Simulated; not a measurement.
## Cu2O (Pn-3m): the host for defect calculations

Aim: the runs on the perfect crystal Cu2O (Pn-3m) that a defect calculation needs first.

Method: plane-wave PAW DFT, PBEsol; relaxation of the host's cell and atoms; PAW set soft_1, in the first sound run; inputs show where later runs differ.

## (1) The structure

It takes space group Pn-3m (No. 224, cubic). Conventional cell: a = 4.220 Å, b = 4.220 Å, c = 4.220 Å, α = 90.00°, β = 90.00°, γ = 90.00°. Nearest to Cu lie 2 O at 1.83 Å. Nearest to O lie 4 Cu at 1.83 Å. Farther neighbours and most contacts between anions are not listed.

## (2) Host cell relaxation

Cell and atoms are relaxed together, until forces and stress fall under their thresholds.

Contents of cell/input.yaml:

```yaml
crystal:
  lattice:
    - [4.22, 0.0, 0.0]
    - [0.0, 4.22, 0.0]
    - [0.0, 0.0, 4.22]
  atoms:
    - { symbol: Cu, position: [0.25, 0.25, 0.25] }
    - { symbol: Cu, position: [0.75, 0.75, 0.25] }
    - { symbol: Cu, position: [0.75, 0.25, 0.75] }
    - { symbol: Cu, position: [0.25, 0.75, 0.75] }
    - { symbol: O, position: [0.0, 0.0, 0.0] }
    - { symbol: O, position: [0.5, 0.5, 0.5] }
basis:
  ecutwfc: 420
  xc_grid: 2
hamiltonian:
  xc: pbesol
  pseudopotentials: { kind: paw, paw: { folder: soft_1 }, xc_functional: pbe }
kpoints:
  mp_grid: { grid: [7, 7, 7] }
scf:
  occupations: { method: fixed }
  max_iter: 100
relax:
  f_tol: 0.005
  max_steps: 60
  cell: {}
output:
  forces: true
  stress: true
checkpoint:
  write: "../cell.run"
  compress: false
  write_wavefunctions: false
  write_every: 100000
```

On the command line:

```
dft run input.yaml --threads 32 --pin off --max-ram 56524MiB --backend cuda --events-out ev --progress --plain --runs-dir out --max-vram 78GiB
```

Numbers of over 12 decimals in the logs are rounded to 6 here.

The program printed:

```text
Engine: dft, aarch64-unknown-linux-gnu
[...]
Pseudopotential: Cu, paw, valence charge 19, recommended cutoff 420 eV (normal), soft_1/Cu.paw
Pseudopotential: O, paw, valence charge 6, recommended cutoff 420 eV (normal), soft_1/O.paw
Functional definition: PBEsol
[...]
Crystal: 6 atoms, lattice volume = 75.151 Å³
Basis set: ecut = 420 eV, 1419 PW (Γ), exchange–correlation on 60×60×60 points (8 copies of the dense FFT grid, shifted against one another)
Bands: 53, of which v1, the nominal top of the filled ones, is band 44 counted from 1 (43 counted from 0)
[...]
Space group: Pn-3m (ITA 224), of the structure as read, at distance tolerance 4.2e-5 Å
k-points: 20 of 343
[...]
Functional: x = pbesol(κ = 0.804, μ = 0.123457), c = pbesol(β = 0.046)
[...]
automatic band count: iteration 1 solves 51 bands in place of 53: the levels show a gap, and the empty bands left out lie too high to hold charge; the band table lists the bands solved (type scf.n_ext [...]
[...]
SCF 4 converged in 6 iterations: F = -27473.973571 eV  dr2 = 1.04e-11
relax step   4: F+E_penalty+E_count = -27473.97357145 eV  Δ(F+E_penalty+E_count) = -1.690e-4 eV  max|allowed force component| = 2.467e-17 eV/Å  Δτ_max = 0.0000 Å  P = +0.005 GPa  Ω = 75.265 Å³  stress [...]
[...]
SCF converged after 6 iterations
Free energy (F): -27473.973571 eV
[...]
Fermi energy:    11.026554 eV
--- Per-component energies (eV) ---
[...]
--- Forces (eV/Å), atoms counted from 1 ---
[...]
--- Stress (GPa, compression-positive) ---
        0.004626      -0.000000       0.000000
       -0.000000       0.004626       0.000000
        0.000000       0.000000       0.004626
  P = ⅓ Tr σ = 0.0046 GPa (0.046 kbar)
--- Band table (eV; the first three rows and the last of 20) ---
[...]
--- Relaxed structure (3 steps of the walk, 3 accepted, 1 SCFs on fresh bases) ---
[...]
```

Elapsed: 2.6 s, on 1 × NVIDIA GB200 with 32 threads of Arm Neoverse V2, shared host; peak memory 1.1 GiB.

Little changed from the start: no atom moved by 0.005 Å and no cell edge by 0.1 %.

Numbers from this step:

```
pressure : 0.004626 GPa
```

## (3) Dielectric tensors of the host

The response to a uniform electric field gives the electronic dielectric tensor.

This step: plane-wave PAW DFPT, PBEsol; dielectric tensors, Born charges and zone-centre modes of the host; PAW set soft_1.

Contents of eps/input.yaml:

```yaml
crystal:
  lattice:
    - [4.2221222976, 0.0, 0.0]
    - [0.0, 4.2221222976, 0.0]
    - [0.0, 0.0, 4.2221222976]
  atoms:
    - { symbol: Cu, position: [0.25, 0.25, 0.25] }
    - { symbol: Cu, position: [0.75, 0.75, 0.25] }
    - { symbol: Cu, position: [0.75, 0.25, 0.75] }
    - { symbol: Cu, position: [0.25, 0.75, 0.75] }
    - { symbol: O, position: [0.0, 0.0, 0.0] }
    - { symbol: O, position: [0.5, 0.5, 0.5] }
basis:
  ecutwfc: 420
hamiltonian:
  xc: pbesol
  pseudopotentials: { kind: paw, paw: { folder: soft_1 }, xc_functional: pbe }
kpoints:
  mp_grid: { grid: [6, 6, 6] }
scf:
  occupations: { method: fixed }
  max_iter: 100
phonons:
  method: dfpt
  dielectric: true
  rigid_motions: translations
```

The program printed:

```text
[...]
Crystal: 6 atoms, lattice volume = 75.265 Å³
Basis set: ecut = 420 eV, 1419 PW (Γ), exchange–correlation on 60×60×60 points (8 copies of the dense FFT grid, shifted against one another)
Bands: 53, of which v1, the nominal top of the filled ones, is band 44 counted from 1 (43 counted from 0)
[...]
k-points: 68 of 216 (irreducible under 2 space group operations, time reversal used)
[...]
SCF iter   1: F=—  HF=-27474.253404 eV  |F-HF|=—  |Δ(HF+E_count)|=         —  Δρ=8.75e-2  dr2=3.02e0  ethr=3.10e-3  ⟨swp⟩=4.0  Hψ=9920  notcnv=0  defer=317
[...]
SCF iter   2: F=—  HF=-27473.986451 eV  |F-HF|=—  |Δ(HF+E_count)|=   2.67e-1  Δρ=2.46e-2  dr2=1.44e-1  ethr=3.10e-3  ⟨swp⟩=2.0  Hψ=6158  notcnv=0  defer=372
[...]
SCF 1 converged in 13 iterations: F = -27473.972405 eV  dr2 = 1.33e-11
[...]
Bands: 45, of which v1, the nominal top of the filled ones, is band 44 counted from 1 (43 counted from 0)
k-points: 35
[...]
SCF iter   2: F=—  HF=-27473.891247 eV  |F-HF|=—  |Δ(HF+E_count)|=   3.48e-5  Δρ=7.73e-4  dr2=2.30e-4  ethr=2.77e-8
SCF iter   3: F=—  HF=-27473.891251 eV  |F-HF|=—  |Δ(HF+E_count)|=   4.11e-6  Δρ=2.64e-4  dr2=2.46e-5  ethr=2.77e-8
[...]
SCF 1 converged in 6 iterations: F = -27473.891226 eV  dr2 = 7.17e-8
[...]
SCF converged after 13 iterations
[...]
--- Phonons (Γ-DFPT): 2 representative perturbations + reference, on 68 of 216 k-points (Σ response iterations 20) ---
  k mesh reduced under 2 symmetry operations, with k and −k counted as one. Each operation leaves every solved perturbation unchanged. A smaller set is not considered because the run solves the response to a homogeneous field
  ASR residual: 1.495e-4 → 0.000e0 eV/Å²; symmetrization residual: 2.509e-5 eV/Å²
  ASR residual per site (eV/Å²): 8.30e-5 8.30e-5 8.30e-5 8.30e-5 1.50e-4 1.50e-4
  Γ frequencies (cm⁻¹): 0.00 0.00 0.00 67.84 67.84 67.84 83.93 83.93 145.96 145.96 145.96 358.20 530.01 530.01 530.01 649.22 649.22 649.22
  ε∞ (high-frequency dielectric tensor):
        9.747694    -0.000000     0.000000
       -0.000000     9.747694     0.000000
        0.000000     0.000000     9.747694
  ε⁰ (static dielectric tensor: ions relaxed, cell fixed):
       10.678830    -0.000000     0.000000
       -0.000000    10.678830    -0.000000
        0.000000    -0.000000    10.678830
  ε⁰ − ε∞ (ionic part):
        0.931136     0.000000     0.000000
        0.000000     0.931136    -0.000000
        0.000000    -0.000000     0.931136
  softest optical mode at Γ: 67.84 cm⁻¹; the repairs (sum rule, projections) moved no ω² at Γ by more than (3.20 cm⁻¹)²
  Born effective charges Z* (e; rows j = field, columns β = displacement):
    site 0:
         0.83234    0.39221    0.39221
         0.39221    0.83234    0.39221
         0.39221    0.39221    0.83234
    site 1:
         0.83234    0.39221   -0.39221
         0.39221    0.83234   -0.39221
        -0.39221   -0.39221    0.83234
    site 2:
         0.83234   -0.39221    0.39221
        -0.39221    0.83234   -0.39221
         0.39221   -0.39221    0.83234
    site 3:
         0.83234   -0.39221   -0.39221
        -0.39221    0.83234    0.39221
        -0.39221    0.39221    0.83234
    site 4:
        -1.66468   -0.00000   -0.00000
        -0.00000   -1.66468    0.00000
        -0.00000   -0.00000   -1.66468
    site 5:
        -1.66468   -0.00000   -0.00000
        -0.00000   -1.66468    0.00000
        -0.00000   -0.00000   -1.66468
  Z* charge neutrality: 3.041e-4 e pre-enforcement
  solved inside a basis spanned on kpoints, on 10×10×10 k-points transformed towards the longest dipole: ε∞ is read to err by 4.7e-2, Z* by 2.0e-2 e (field_mesh: kpoints solves on kpoints); Z* is corrected for what the basis lacks
  optical modes at Γ without the LO–TO term, one row a degenerate level:
      ω (cm⁻¹)  modes    IR ((D/Å)²/amu)
         67.84      3             0.0000
         83.93      2             0.0000
        145.96      3             0.7034
        358.20      1             0.0000
        530.01      3             0.0000
        649.22      3            27.6313
  optical modes at Γ + LO–TO along q̂ = [1.0000, 0.0000, 0.0000]:
      ω (cm⁻¹)  modes    IR ((D/Å)²/amu)
         67.84      3             0.0000
         83.93      2             0.0000
        145.96      2             0.4690
        148.13      1             0.2059
        358.20      1             0.0000
        530.01      3             0.0000
        649.22      2            18.4209
[...]
optical modes at Γ + LO–TO along q̂ = [0.0000, 1.0000, 0.0000]:
      ω (cm⁻¹)  modes    IR ((D/Å)²/amu)
[...]
358.20      1             0.0000
        530.01      3             0.0000
        649.22      2            18.4209
        669.56      1             9.2390
  optical modes at Γ + LO–TO along q̂ = [0.0000, 0.0000, 1.0000]:
      ω (cm⁻¹)  modes    IR ((D/Å)²/amu)
         67.84      3             0.0000
         83.93      2             0.0000
        145.96      2             0.4690
        148.13      1             0.2059
        358.20      1             0.0000
        530.01      3             0.0000
        649.22      2            18.4209
        669.56      1             9.2390
[...]
```

Wall time 15 s (1 × NVIDIA GB200 with 32 threads); peak memory 1.9 GiB.

Electronic dielectric tensor:

```
9.75 0.00 0.00
0.00 9.75 0.00
0.00 0.00 9.75
```

Static dielectric tensor:

```
10.68  0.00  0.00
 0.00 10.68  0.00
 0.00  0.00 10.68
```

The electronic dielectric tensor is isotropic, 9.75. The static dielectric tensor is isotropic, 10.68.

## (4) Primitive cell on a dense mesh

A dense mesh gives the host's converged energy, against which the supercell's sampling is tested.

This step: plane-wave PAW DFT, PBEsol; single point of the host's primitive cell on a dense mesh; PAW set soft_1.

dense/input.yaml, as its differences from eps/input.yaml of step 3:

```diff
@@ -14,2 +14,3 @@
   ecutwfc: 420
+  xc_grid: 2
 hamiltonian:
@@ -18,9 +19,5 @@
 kpoints:
-  mp_grid: { grid: [6, 6, 6] }
+  mp_grid: { grid: [7, 7, 7] }
 scf:
-  occupations: { method: fixed }
-  max_iter: 100
-phonons:
-  method: dfpt
-  dielectric: true
-  rigid_motions: translations
+  occupations: { method: fermi_dirac, width: 0.01 }
+  max_iter: 80
```

The program printed:

```text
[...]
Crystal: 6 atoms, lattice volume = 75.265 Å³
Basis set: ecut = 420 eV, 1419 PW (Γ), exchange–correlation on 60×60×60 points (8 copies of the dense FFT grid, shifted against one another)
Bands: 50, of which v1, the nominal top of the filled ones, is band 44 counted from 1 (43 counted from 0)
[...]
k-points: 20 of 343
[...]
SCF iter   2: F=—  HF=-27474.002294 eV  |F-HF|=—  |Δ(HF+E_count)|=   2.54e-1  Δρ=3.15e-2  dr2=4.12e-1  ethr=3.10e-3  ⟨swp⟩=2.5  Hψ=1788  notcnv=0
[...]
SCF iter   8: F=—  HF=-27473.973572 eV  |F-HF|=—  |Δ(HF+E_count)|=   3.66e-4  Δρ=3.95e-5  dr2=6.77e-7  ethr=1.56e-8  ⟨swp⟩=2.0  Hψ=1780  notcnv=0  defer=20
SCF iter   9: F=-27473.973571 eV  HF=-27473.973571 eV  |F-HF|=1.90e-9  |Δ(HF+E_count)|=   9.57e-8  Δρ=6.12e-6  dr2=2.53e-8  ethr=1.14e-10  ⟨swp⟩=3.0  Hψ=2194  notcnv=0
SCF 1 converged in 9 iterations: F = -27473.973571 eV  dr2 = 2.53e-8
[...]
SCF converged after 9 iterations
Free energy (F): -27473.973571 eV
[...]
Fermi energy:    11.310844 eV
[...]
```

Run time: 0.95 s. Hardware: 1 × NVIDIA GB200 with 32 threads; peak memory 1.1 GiB; 2.2 s of CPU time.

## (5) Self-consistent run

This step: plane-wave PAW DFT, PBEsol; single point of the defect-free supercell, a test of its k-points; PAW set soft_1.

System of this step: Cu2O (Pn-3m). The cell holds 96 atoms: 64 Cu and 32 O. Its edges and angles: a = 11.942 Å, b = 11.942 Å, c = 11.942 Å, α = 60.0°, β = 60.0°, γ = 60.0°.

Contents of pristine.sampling/input.yaml:

```yaml
crystal:
  lattice:
    - [0.0, 8.4442445951, 8.4442445951]
    - [8.4442445951, 0.0, 8.4442445951]
    - [8.4442445951, 8.4442445951, 0.0]
  atoms:
    - { symbol: Cu, position: [0.0625, 0.0625, 0.0625] }
    - { symbol: Cu, position: [0.3125, 0.3125, 0.3125] }
    - { symbol: Cu, position: [0.0625, 0.0625, 0.3125] }
    - { symbol: Cu, position: [0.3125, 0.3125, 0.0625] }
    - { symbol: Cu, position: [0.0625, 0.3125, 0.0625] }
    - { symbol: Cu, position: [0.3125, 0.0625, 0.3125] }
    - { symbol: Cu, position: [0.0625, 0.3125, 0.3125] }
    - { symbol: Cu, position: [0.3125, 0.0625, 0.0625] }
    - { symbol: O, position: [0.0, 0.0, 0.0] }
    - { symbol: O, position: [0.25, 0.25, 0.25] }
    - { symbol: O, position: [0.125, 0.125, 0.125] }
    - { symbol: O, position: [0.375, 0.375, 0.375] }
    - { symbol: Cu, position: [0.0625, 0.0625, 0.5625] }
    - { symbol: Cu, position: [0.3125, 0.3125, 0.8125] }
    - { symbol: Cu, position: [0.0625, 0.0625, 0.8125] }
    - { symbol: Cu, position: [0.3125, 0.3125, 0.5625] }
    - { symbol: Cu, position: [0.0625, 0.3125, 0.5625] }
    - { symbol: Cu, position: [0.3125, 0.0625, 0.8125] }
    - { symbol: Cu, position: [0.0625, 0.3125, 0.8125] }
    - { symbol: Cu, position: [0.3125, 0.0625, 0.5625] }
    - { symbol: O, position: [0.0, 0.0, 0.5] }
    - { symbol: O, position: [0.25, 0.25, 0.75] }
    - { symbol: O, position: [0.125, 0.125, 0.625] }
    - { symbol: O, position: [0.375, 0.375, 0.875] }
    - { symbol: Cu, position: [0.0625, 0.5625, 0.0625] }
    - { symbol: Cu, position: [0.3125, 0.8125, 0.3125] }
    - { symbol: Cu, position: [0.0625, 0.5625, 0.3125] }
    - { symbol: Cu, position: [0.3125, 0.8125, 0.0625] }
    - { symbol: Cu, position: [0.0625, 0.8125, 0.0625] }
    - { symbol: Cu, position: [0.3125, 0.5625, 0.3125] }
[... 60 atom lines left out ...]
    - { symbol: Cu, position: [0.5625, 0.8125, 0.8125] }
    - { symbol: Cu, position: [0.8125, 0.5625, 0.5625] }
    - { symbol: O, position: [0.5, 0.5, 0.5] }
    - { symbol: O, position: [0.75, 0.75, 0.75] }
    - { symbol: O, position: [0.625, 0.625, 0.625] }
    - { symbol: O, position: [0.875, 0.875, 0.875] }
basis:
  ecutwfc: 420
  xc_grid: 2
hamiltonian:
  xc: pbesol
  pseudopotentials: { kind: paw, paw: { folder: soft_1 }, xc_functional: pbe }
kpoints:
  mp_grid: { grid: [1, 1, 1], shift: [0.25, 0.25, 0.25] }
scf:
  occupations: { method: fermi_dirac, width: 0.01 }
  max_iter: 80
```

The program printed:

```text
[...]
Crystal: 96 atoms, lattice volume = 1204.238 Å³
Basis set: ecut = 420 eV, 23505 PW (Γ), exchange–correlation on 160×160×160 points (8 copies of the dense FFT grid, shifted against one another)
Bands: 800, of which v1, the nominal top of the filled ones, is band 704 counted from 1 (703 counted from 0)
[...]
k-points: 1
[...]
SCF iter   1: F=—  HF=-439587.895896 eV  |F-HF|=—  |Δ(HF+E_count)|=         —  Δρ=8.82e-2  dr2=4.92e1  ethr=3.10e-3  ⟨swp⟩=4.0  Hψ=2343  notcnv=0  defer=2
[...]
SCF iter   2: F=—  HF=-439583.752206 eV  |F-HF|=—  |Δ(HF+E_count)|=    4.14e0  Δρ=3.16e-2  dr2=6.58e0  ethr=3.10e-3  ⟨swp⟩=2.0  Hψ=1295  notcnv=0  defer=92
[...]
SCF iter   9: F=—  HF=-439583.298597 eV  |F-HF|=—  |Δ(HF+E_count)|=   8.04e-5  Δρ=1.88e-5  dr2=2.62e-6  ethr=9.36e-9  ⟨swp⟩=2.0  Hψ=1113  notcnv=0  defer=92
SCF iter  10: F=-439583.298599 eV  HF=-439583.298599 eV  |F-HF|=9.63e-8  |Δ(HF+E_count)|=   1.52e-6  Δρ=6.00e-6  dr2=3.80e-7  ethr=7.10e-11  ⟨swp⟩=3.0  Hψ=1511  notcnv=0
SCF 1 converged in 10 iterations: F = -439583.298599 eV  dr2 = 3.80e-7
[...]
SCF converged after 10 iterations
Free energy (F): -439583.298599 eV
[...]
Fermi energy:    11.341732 eV
[...]
```

Wall time 2.2 s (1 × NVIDIA GB200 with 32 threads); peak memory 1.4 GiB; 4.8 s of CPU time.

Numbers from this step:

- energy over dense mesh: 0.002902 eV/atom

[end of part 1 of 2]

[Logs are printed without paths, hosts, clocks, repeated set-up lines and the standing remarks that a program may print on its own settings, such as how far it seeks lower states.]

[Hosts, paths, dates, database ids (printed as entryN), source tags and the programs' standing remarks are cut or masked in the printed files.]

[Runs of the host that timed out are not shown.]

[For some hosts the program warned that the k-mesh of the response run may be too coarse for force constants and the static dielectric constant; such warnings are not always shown.]

[The program warned that the k-mesh of a response run behind this text may be too coarse: force constants, and the static dielectric constant and all else formed from them, are not shown converged.]
